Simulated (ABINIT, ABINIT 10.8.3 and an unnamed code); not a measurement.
**GeS (Pnma): one GW calculation in two programs**

Aim: repeat a many-body step on GeS (Pnma) in a second program.

Method: PBE and many-body steps on it, plane waves, in ABINIT 10.8.3 and the unnamed code.

## Step 1: The starting structure

Symmetry: Pnma, No. 62, orthorhombic system. The conventional cell has a = 10.481 Å, b = 3.646 Å, c = 4.299 Å, α = 90.00°, β = 90.00°, γ = 90.00°. Nearest to Ge lie 3 S at 2.44 to 2.45 Å. Nearest to S lie 3 Ge at 2.44 to 2.45 Å. Farther neighbours and most contacts between anions are not listed.

The cell and positions come from the Crystallography Open Database and are kept as given unless a step says otherwise.

## Step 2: Empty states on the mesh, 1×4×4 mesh, 211 bands

This step: ABINIT 10.8.3; DFT, PBE, plane waves, norm-conserving pseudopotentials.

The sums over transitions need many empty states on a uniform mesh; this step solves for them.

Input file run.abi:

```
acell 3*1.0 Angstrom
rprim 
  10.481000000000 0.000000000000 0.000000000000
  0.000000000000 3.646000000000 0.000000000000
  0.000000000000 0.000000000000 4.299000000000
ntypat 2
znucl 32 16
natom 8
typat 1 1 1 1 2 2 2 2
xred 
  0.122100000000 0.250000000000 0.127700000000
  0.377900000000 0.750000000000 0.627700000000
  0.622100000000 0.250000000000 0.372300000000
  0.877900000000 0.750000000000 0.872300000000
  0.849500000000 0.250000000000 0.502300000000
  0.650500000000 0.750000000000 0.002300000000
  0.349500000000 0.250000000000 0.997700000000
  0.150500000000 0.750000000000 0.497700000000
pp_dirpath "pseudos"
pseudos "Ge.upf, S.upf"
ecut 56
ngkpt 1 4 4
nshiftk 1
shiftk 0 0 0
kptopt 1
chksymbreak 0
iscf -2
irdden 1
istwfk *1
nband 211
nbdbuf 18
tolwfr 1e-09
nstep 60
prtvol 0
indata_prefix "in"
outdata_prefix "out"
tmpdata_prefix "tmp"
```

Run with:

```console
$ OMP_NUM_THREADS=1 mpirun -n 8 abinit run.abi > log
```

Numbers of over 12 decimals in the logs are rounded to 6 here.

Log:

```text
.Version 10.8.3 of ABINIT. v10.8.2 released Aug 2026.

 Symmetries : space group Pn m a (# 62); Bravais oP (primitive ortho.)
[... echo of the input left out ...]
== DATASET  1 ==================================================================
-   mpi_nproc: 8, omp_nthreads: 1 (-1 if OMP is not activated)
-    --> not optimal distribution: autoparal keyword recommended in input file <--

--- !DatasetInfo
iteration_state: {dtset: 1, }
dimensions: {natom: 8, nkpt: 9, mband: 211, nsppol: 1, nspinor: 1, nspden: 1, mpw: 22228, }
cutoff_energies: {ecut:  56.0, pawecutdg:  -1.0, }
[...]
1.79428    1.79914    1.79979    1.80036    1.80440    1.82076    1.82263    1.82327
   1.84029    1.84566    1.84685    1.87044    1.87096    1.87212    1.87881    1.89247
   1.89590    1.89982    1.90714
 prteigrs : prtvol=0 or 1, do not print more k-points.

== END DATASET(S) ==============================================================
================================================================================

 -outvars: echo values of variables after computation  --------
            nband         211
             nkpt           9
          spgroup          62
 [... the other variables as echoed above ...]

 Calculation completed.
```

Numbers from this step:

- gap: 1.130 eV
- k of the valence top: 0, 0, 0
- k of the conduction bottom: 0, 0, 0
- least direct gap: 1.130 eV
- k points computed: 9
- lowest point of the top converged band, above the valence top: 42.83 eV

On this mesh the gap is 1.130 eV.

The density comes from a self-consistent run that is not shown.

## Step 3: Screening, 1×4×4 mesh, 111 bands, screening to 114.3 eV

The RPA dielectric matrix is built and inverted for each q.

This step: RPA screening on PBE, plane waves, norm-conserving pseudopotentials.

Changes to run.abi since step 2:

```diff
@@ -26,10 +26,11 @@
 chksymbreak 0
-iscf -2
-irdden 1
 istwfk *1
-nband 211
-nbdbuf 18
-tolwfr 1e-09
-nstep 60
-prtvol 0
+occopt 1
+irdwfk 1
+optdriver 3
+nband 111
+ecuteps 4.2
+inclvkb 2
+awtr 1
+symchi 1
 indata_prefix "in"
```

Log:

```text
.Version 10.8.3 of ABINIT. v10.8.2 released Aug 2026.

 Symmetries : space group Pn m a (# 62); Bravais oP (primitive ortho.)
[... echo of the input left out ...]
== DATASET  1 ==================================================================
-   mpi_nproc: 8, omp_nthreads: 1 (-1 if OMP is not activated)

--- !DatasetInfo
iteration_state: {dtset: 1, }
dimensions: {natom: 8, nkpt: 9, mband: 111, nsppol: 1, nspinor: 1, nspden: 1, mpw: 22228, }
cutoff_energies: {ecut:  56.0, pawecutdg:  -1.0, }
electrons: {nelect:   1.12000000E+02, charge:   0.00000000E+00, occopt:   1.00000000E+00, tsmear:   1.00000000E-02, }

 SCREENING: Calculation of the susceptibility and dielectric matrices

 Based on a program developped by R.W. Godby, V. Olevano, G. Onida, and L. Reining.
 Incorporated in ABINIT by V. Olevano, G.-M. Rignanese, and M. Torrent.
.Using double precision arithmetic ; gwpc =  8

[... cell and pseudopotentials left out ...]
--------------------------------------------------------------------------------

 ==== K-mesh for the wavefunctions ====
 Number of points in the irreducible wedge :     9
[... list of points left out ...]
 Together with  8 symmetry operations and time-reversal symmetry
 yields    16 points in the full Brillouin Zone.

 ==== Q-mesh for the screening function ====
 Number of points in the irreducible wedge :     9
[... list of points left out ...]
 Together with  8 symmetry operations and time-reversal symmetry
 yields    16 points in the full Brillouin Zone.

 setmesh: FFT mesh size selected  =    90x   30x   36
          total number of points  =        97200

 vcoul_init : cutoff-mode = AUXILIARY_FUNCTION
 q-points for optical limit:   1
     1)      0.000010    0.000020    0.000030

- screening: taking advantage of time-reversal symmetry
- Maximum band index for partially occupied states nbvw = 56
- Remaining bands to be divided among processors   nbcw = 55
- Number of bands treated by each node ~6

 Number of electrons calculated from density =  112.0000; Expected =  112.0000
 average of density, n =  0.101026
 r_s =    1.3320
 omega_plasma =   30.6601 [eV]

 calculating chi0 at frequencies [eV] :
  1    0.000000E+00    0.000000E+00
  2    0.000000E+00    3.066005E+01

--------------------------------------------------------------------------------
  q-point number  1        q = ( 0.000000, 0.000000, 0.000000) [r.l.u.]
--------------------------------------------------------------------------------
[... chi0 elements left out ...]
 For q-point:  0.000010 0.000020 0.000030
  dielectric constant =  11.7602
  dielectric constant without local fields =  13.6592

  Average fulfillment of the sum rule on Im[epsilon] for q-point    1 :     24.95  [%]
[... wings left out ...]
  q-point number  2        q = ( 0.000000, 0.250000, 0.000000) [r.l.u.]
--------------------------------------------------------------------------------
[... chi0 elements left out ...]
  Average fulfillment of the sum rule on Im[epsilon] for q-point    2 :     27.11  [%]

 [... 7 further q-points ...]
```

This step gave:

```yaml
eps_infinity_with_local_fields_on_this_mesh_along_the_program_s_q_direction: 11.76
the_same_without_local_fields: 13.66
plasma_frequency: 30.66 eV
plane_waves_in_the_screening_matrix: 455
```

Local fields lower ε∞ by 14 %. On a Γ-centred mesh this coarse the value itself is usually too large, while a short band sum pulls it down.

## Step 4: ABINIT, norm-conserving, Godby-Needs plasmon pole

The self-energy is evaluated for the states that the input lists, and the levels follow from it, in one-shot runs by the linearised quasiparticle equation.

This step: G0W0 on PBE, plane waves, norm-conserving pseudopotentials.

Changes to run.abi since step 3:

```diff
@@ -29,8 +29,15 @@
 irdwfk 1
-optdriver 3
+optdriver 4
 nband 111
+gwcalctyp 0
+ecutsigx 56
+symsigma 1
+nkptgw 1
+kptgw 
+  0.0000000000 0.0000000000 0.0000000000
+bdgw 
+  55 58
 ecuteps 4.2
-inclvkb 2
-awtr 1
-symchi 1
+irdscr 1
+ppmodel 1
 indata_prefix "in"
```

Log:

```text
.Version 10.8.3 of ABINIT. v10.8.2 released Aug 2026.

 Symmetries : space group Pn m a (# 62); Bravais oP (primitive ortho.)
[... echo of the input left out ...]
== DATASET  1 ==================================================================
-   mpi_nproc: 8, omp_nthreads: 1 (-1 if OMP is not activated)

--- !DatasetInfo
iteration_state: {dtset: 1, }
dimensions: {natom: 8, nkpt: 9, mband: 111, nsppol: 1, nspinor: 1, nspden: 1, mpw: 22228, }
cutoff_energies: {ecut:  56.0, pawecutdg:  -1.0, }
electrons: {nelect:   1.12000000E+02, charge:   0.00000000E+00, occopt:   1.00000000E+00, tsmear:   1.00000000E-02, }

 SIGMA: Calculation of the GW corrections

 Based on a program developped by R.W. Godby, V. Olevano, G. Onida, and L. Reining.
 Incorporated in ABINIT by V. Olevano, G.-M. Rignanese, and M. Torrent.
.Using double precision arithmetic ; gwpc =  8

[... cell and pseudopotentials left out ...]
--------------------------------------------------------------------------------

 ==== K-mesh for the wavefunctions ====
 Number of points in the irreducible wedge :     9
[... list of points left out ...]
 Together with  8 symmetry operations and time-reversal symmetry
 yields    16 points in the full Brillouin Zone.

 ==== Q-mesh for screening function ====
 Number of points in the irreducible wedge :     9
[... list of points left out ...]
 Together with  8 symmetry operations and time-reversal symmetry
 yields    16 points in the full Brillouin Zone.

 vcoul_init : cutoff-mode = AUXILIARY_FUNCTION
 q-points for optical limit:   1
     1)      0.000010    0.000020    0.000030
 setmesh: FFT mesh size selected  =   144x   50x   60
          total number of points  =       432000

 Number of electrons calculated from density =  112.0000; Expected =  112.0000
 average of density, n =  0.101026
 r_s =    1.3320
 omega_plasma =   30.6601 [eV]

 === KS Band Gaps ===
  >>>> For spin  1
   Minimum direct gap =   1.1304 [eV], located at k-point      :   0.0000  0.0000  0.0000
   Fundamental gap    =   1.1304 [eV], Top of valence bands at :   0.0000  0.0000  0.0000
                                       Bottom of conduction at :   0.0000  0.0000  0.0000
 SIGMA fundamental parameters:
 PLASMON POLE MODEL  1
 number of plane-waves for SigmaX                22179
 number of plane-waves for SigmaC and W            455
 number of plane-waves for wavefunctions         22179
 number of bands                                   111
 number of independent spin polarizations            1
 number of spinorial components                      1
 number of k-points in IBZ                           9
 number of q-points in IBZ                           9
 number of symmetry operations                       8
 number of k-points in BZ                           16
 number of q-points in BZ                           16
 number of frequencies for dSigma/dE                 9
 frequency step for dSigma/dE [eV]                0.25
 number of omega for Sigma on real axis              0
 max omega for Sigma on real axis  [eV]           0.00
 zcut for avoiding poles [eV]                     0.10

 EPSILON^-1 parameters (SCR file):
 dimension of the eps^-1 matrix on file            455
 dimension of the eps^-1 matrix used               455
 number of plane-waves for wavefunctions         22179
 number of bands                                   111
 number of q-points in IBZ                           9
 number of frequencies                               2
 number of real frequencies                          1
 number of imag frequencies                          1

 matrix elements of self-energy operator (all in [eV])

 Perturbative Calculation

--- !SelfEnergy_ee
iteration_state: {dtset: 1, }
kpoint     : [   0.000,    0.000,    0.000, ]
spin       : 1
KS_gap     :    1.130
QP_gap     :    1.708
Delta_QP_KS:    0.577
data: !SigmaeeData |
     Band     E0 <VxcDFT>   SigX SigC(E0)      Z dSigC/dE  Sig(E)    E-E0       E
       55   4.585 -12.822 -15.084   2.484   0.776  -0.289 -12.650   0.173   4.758
       56   5.425 -13.493 -15.301   2.211   0.778  -0.285 -13.179   0.314   5.739
       57   6.555 -11.378  -7.293  -2.968   0.798  -0.253 -10.487   0.891   7.447
       58   8.006 -11.106  -6.967  -3.029   0.800  -0.250 -10.218   0.888   8.894

== END DATASET(S) ==============================================================
================================================================================

 -outvars: echo values of variables after computation  --------
           etotal      0.0000000000E+00
            nband         111
             nkpt           9
          spgroup          62
 [... the other variables as echoed above ...]

 Calculation completed.
```

Numbers from this step:

* G0W0 gap on the points computed: 1.708 eV
* starting gap on the mesh: 1.130 eV
* k of the valence top: 0, 0, 0
* k of the conduction bottom: 0, 0, 0
* Z at the valence top: 0.778
* Z at the conduction bottom: 0.798
* least direct G0W0 gap on the computed points: 1.708 eV

The gap on the mesh goes from 1.13 eV to 1.71 eV, a correction of +0.58 eV.

## Step 5: unnamed code, norm-conserving, Godby-Needs plasmon pole

This step: unnamed code; G0W0 on PBE, plane waves, norm-conserving pseudopotentials.

Now the one-shot GW correction: screening in the RPA, then the self-energy of the levels asked for.

Input file input.yaml:

```yaml
crystal:
  lattice:
    - [10.481, 0.0, 0.0]
    - [0.0, 3.646, 0.0]
    - [0.0, 0.0, 4.299]
  atoms:
    - { symbol: Ge, position: [0.1221, 0.25, 0.1277] }
    - { symbol: Ge, position: [0.3779, 0.75, 0.6277] }
    - { symbol: Ge, position: [0.6221, 0.25, 0.3723] }
    - { symbol: Ge, position: [0.8779, 0.75, 0.8723] }
    - { symbol: S, position: [0.8495, 0.25, 0.5023] }
    - { symbol: S, position: [0.6505, 0.75, 0.0023] }
    - { symbol: S, position: [0.3495, 0.25, 0.9977] }
    - { symbol: S, position: [0.1505, 0.75, 0.4977] }
kpoints:
  mp_grid: { grid: [1, 4, 4] }
hamiltonian:
  xc: pbe
  pseudopotentials: { kind: nc, accuracy: stringent }
scf:
  occupations: { method: fixed }
gw:
  n_empty_bands: 55
  ecut_chi: 114.29
  qp_bands: [v2, c2]
  qp_kpoints: [[0.0, 0.0, 0.0]]
  screening: { model: godby_needs }
  pair_densities: pseudo
  plasmon_pole_fit_frequency: 30.6601
basis:
  ecutwfc: 1523.84
```

Run with:

```console
$ dft run input.yaml --threads 8 --pin off --max-ram 14745MiB --backend cpu --events-out ev --progress --plain --runs-dir out
```

Log:

```text
Warning: basis.ecutwfc = 1523.84 eV is below the records' recommended 1687.105947 eV, and the density's cutoff is lower with it unless basis.ecutrho_ratio is high enough to keep the records' density cutoff: compare with a run at a higher cutoff
Engine: dft, x86_64-unknown-linux-gnu
Pseudopotentials: kind: nc
Pseudopotential: Ge, nc, valence charge 22, recommended cutoff 1687.105947 eV (normal), Ge.nc.paw (PseudoDojo's, or run here from an input of PseudoDojo's; its table is named by hamiltonian.pseudopotentials.accuracy)
Pseudopotential: S, nc, valence charge 6, recommended cutoff 770 eV (normal), S.nc.paw (PseudoDojo's, or run here from an input of PseudoDojo's; its table is named by hamiltonian.pseudopotentials.accuracy)
Functional definition: PBE
  parameter kappa = 0.804
  parameter beta = 0.066725
  exchange = pbe_x(kappa = kappa, mu = beta*pi^2/3)
  correlation = pbe_c(beta = beta)
Crystal: 8 atoms, lattice volume = 164.281 Å³
Basis set: ecut = 1523.84 eV, 22179 PW (Γ)
Bands: 68, of which v1, the nominal top of the filled ones, is band 56 counted from 1 (55 counted from 0)
Symmetry: 8 space group operations
Space group: Pnma (ITA 62), of the structure as read, at distance tolerance 5.5e-5 Å
k-points: 9 of 16
Non-local potential: Ge, projectors of the file, l = 0: 2, l = 1: 2, l = 2: 2
Non-local potential: S, projectors of the file, l = 0: 2, l = 1: 2, l = 2: 2
Initial density: superposition of atomic densities (chi_scale 0.1, normalization cell, long waves kept (reshape's long-wave potential 0.02 eV rms))
Initial wavefunctions: pseudopotential atomic-orbital guess
Functional: x = pbe(κ = 0.804, μ = 0.219515), c = pbe(β = 0.066725)
SCF iter   1: F=—  HF=-31637.858810 eV  |F-HF|=—  |Δ(HF+E_count)|=         —  Δρ=3.41e-2  dr2=1.46e0  ethr=3.10e-3  ⟨swp⟩=5.0  Hψ=1968  notcnv=0  defer=69
preconditioner: auto → Resta (q_TF=auto, 2.560 Å⁻¹)  ε∞=2.8  [insulator: Δε(μ)=1.172 eV  Ē_g=19.363 eV  n_scr=56 (ndim 8)  ℏωp=25.9 eV  f_vac=0.000  ε∞_Penn≈2.8]
SCF iter   2: F=—  HF=-31637.543238 eV  |F-HF|=—  |Δ(HF+E_count)|=   3.16e-1  Δρ=1.69e-2  dr2=3.70e-1  ethr=1.30e-3  ⟨swp⟩=2.2  Hψ=734  notcnv=0  defer=89
SCF iter   3: F=—  HF=-31637.507918 eV  |F-HF|=—  |Δ(HF+E_count)|=   3.53e-2  Δρ=3.57e-3  dr2=1.08e-2  ethr=3.30e-4  ⟨swp⟩=3.0  Hψ=1135  notcnv=0  defer=90
SCF iter   4: F=—  HF=-31637.510542 eV  |F-HF|=—  |Δ(HF+E_count)|=   2.62e-3  Δρ=1.41e-3  dr2=1.53e-3  ethr=9.64e-6  ⟨swp⟩=2.9  Hψ=982  notcnv=0  defer=90
SCF iter   5: F=—  HF=-31637.510414 eV  |F-HF|=—  |Δ(HF+E_count)|=   1.28e-4  Δρ=2.47e-4  dr2=6.82e-5  ethr=1.37e-6  ⟨swp⟩=2.1  Hψ=1018  notcnv=0  defer=90
SCF iter   6: F=—  HF=-31637.510479 eV  |F-HF|=—  |Δ(HF+E_count)|=   6.49e-5  Δρ=7.46e-5  dr2=6.82e-6  ethr=6.09e-8  ⟨swp⟩=2.3  Hψ=972  notcnv=0  defer=88
SCF iter   7: F=—  HF=-31637.510486 eV  |F-HF|=—  |Δ(HF+E_count)|=   6.60e-6  Δρ=1.16e-5  dr2=1.58e-7  ethr=6.09e-9  ⟨swp⟩=2.0  Hψ=738  notcnv=0  defer=89
SCF iter   8: F=-31637.510486 eV  HF=-31637.510486 eV  |F-HF|=2.49e-8  |Δ(HF+E_count)|=   2.30e-7  Δρ=5.28e-6  dr2=3.81e-8  ethr=8.93e-11  ⟨swp⟩=13.1  Hψ=2839  notcnv=0
SCF 1 converged in 8 iterations: F = -31637.510486 eV  dr2 = 3.81e-8
NSCF: frozen V_eff on 9 k-points
G₀W₀ screening: q 1/9
[... further progress lines ...]
NSCF: frozen V_eff on 1 k-points
NSCF: frozen V_eff on 1 k-points
[...]
SCF converged after 8 iterations
Free energy (F): -31637.510486 eV
Harris-Foulkes:  -31637.510486 eV  (|F-HF|=2.49e-8)
Internal energy: -31637.510486 eV  (E = F + TS)
E sigma→0 (E₀):  -31637.510486 eV
Fermi energy:    8.562048 eV
--- Per-component energies (eV) ---
  E_band       = -4212.672633
  E_kinetic    = 14985.087870
  E_local      = -35732.301176  (includes V_loc(G=0)·N_el)
  E_nonlocal   = -7675.984005
  E_hartree    = 13958.947767
  E_xc         = -3337.064952
  E_vxc        = -3707.394564  (∫ρ·V_xc dr)
  E_ewald      = -13836.195990
  E_smearing   = -0.000000  (= −TS)
  E_closure    = 0.000000  (closes the sum)
  Σ components = -31637.510486   (vs F -31637.510486, Δ=0.00e0)
--- Band table (eV; the first three rows and the last of 9) ---
  k-point 0: bands = [... 52 lower, 6.8989, 7.7010, 7.7222, 8.5620, 9.6708, 11.1340, 11.3445, 11.6145, ... 8 higher]
  k-point 1: bands = [... 52 lower, 6.9391, 7.5114, 8.3042, 8.4695, 10.0749, 10.4545, 11.0070, 11.3572, ... 8 higher]
  k-point 2: bands = [... 52 lower, 7.6014, 7.6014, 8.3664, 8.3664, 10.2908, 10.2908, 11.1496, 11.1496, ... 8 higher]
  k-point 8: bands = [... 52 lower, 6.3762, 6.3762, 7.1829, 7.1829, 11.7027, 11.7027, 11.8859, 11.8859, ... 8 higher]
--- G₀W₀: ω_p = 30.6601 eV, 16 q-points, 55 empty bands' worth ---
  eigenvalues of the whole cell's RPA ε∞ on this k-mesh (on a slab, of 1 + 4πα/V) = 11.3740, 12.1468, 24.2032; static W/v taken at q = 0 is 0.054185
  GN-PPA: 923038/3337335 pairs with Re ω̃² < 0 across q-mesh
  bands read: the sum over 111 bands ends inside a degenerate multiplet in 5 slots, whose members it reads at an even weight; the widest, k=2: bands 111 to 112 (counted from 1) at 1/2 each
    ik  band        ε_KS         Σx   Σc(E_QP)       V_xc       Z   E_QP_lin       E_QP  E_QP is
     0    55      7.7222   -15.2190     2.5471   -12.8160  0.7727     7.8662     7.8664  root
     0    56      8.5620   -15.4335     2.2319   -13.4863  0.7749     8.8464     8.8468  root
     0    57      9.6708    -7.3078    -3.2825   -11.3820  0.7951    10.4665    10.4624  root
     0    58     11.1340    -6.9719    -3.3440   -11.1041  0.7977    11.9266    11.9222  root
```

Wall time 9.2 s (8 threads); peak memory 2.9 GiB; 66 s of CPU time.

Numbers from this step:

| Property | Result |
| --- | --- |
| G0W0 gap on the points computed | 1.616 eV |
| starting gap on the mesh | 1.109 eV |
| Z at the valence top | 0.7749 |
| Z at the conduction bottom | 0.7951 |
| k of the valence top | 0, 0, 0 |
| k of the conduction bottom | 0, 0, 0 |
| gap by the linearised equation | 1.620 eV |

Against G0W0 in ABINIT (1×4×4 mesh, 111 bands, screening to 114.3 eV, Godby-Needs plasmon pole), the gap moves by −0.092 eV.

(Continued in part 2 of 2.)

[Paths, hosts, dates, memory and timing lines, banners, echoed tables and standing remarks are left out of the program output.]

[Logs are printed without paths, hosts, clocks, repeated set-up lines and the standing remarks that a program may print on its own settings, such as how far it seeks lower states.]

[Runs of the session that timed out or met a known fault of the program may be left out.]

[Hosts, paths, dates, database ids (printed as entryN), source tags and the programs' standing remarks are cut or masked in the printed files.]

[G0W0 gaps are taken among the corrected bands and points alone; a level outside them can change the order at an edge.]

[Where the unnamed code stands beside ABINIT at settings called matched, ABINIT's density can come from a denser mesh and the files from another edition; pairs whose starting gaps differed by over 0.03 eV were left out, so agreement reads better than it is.]
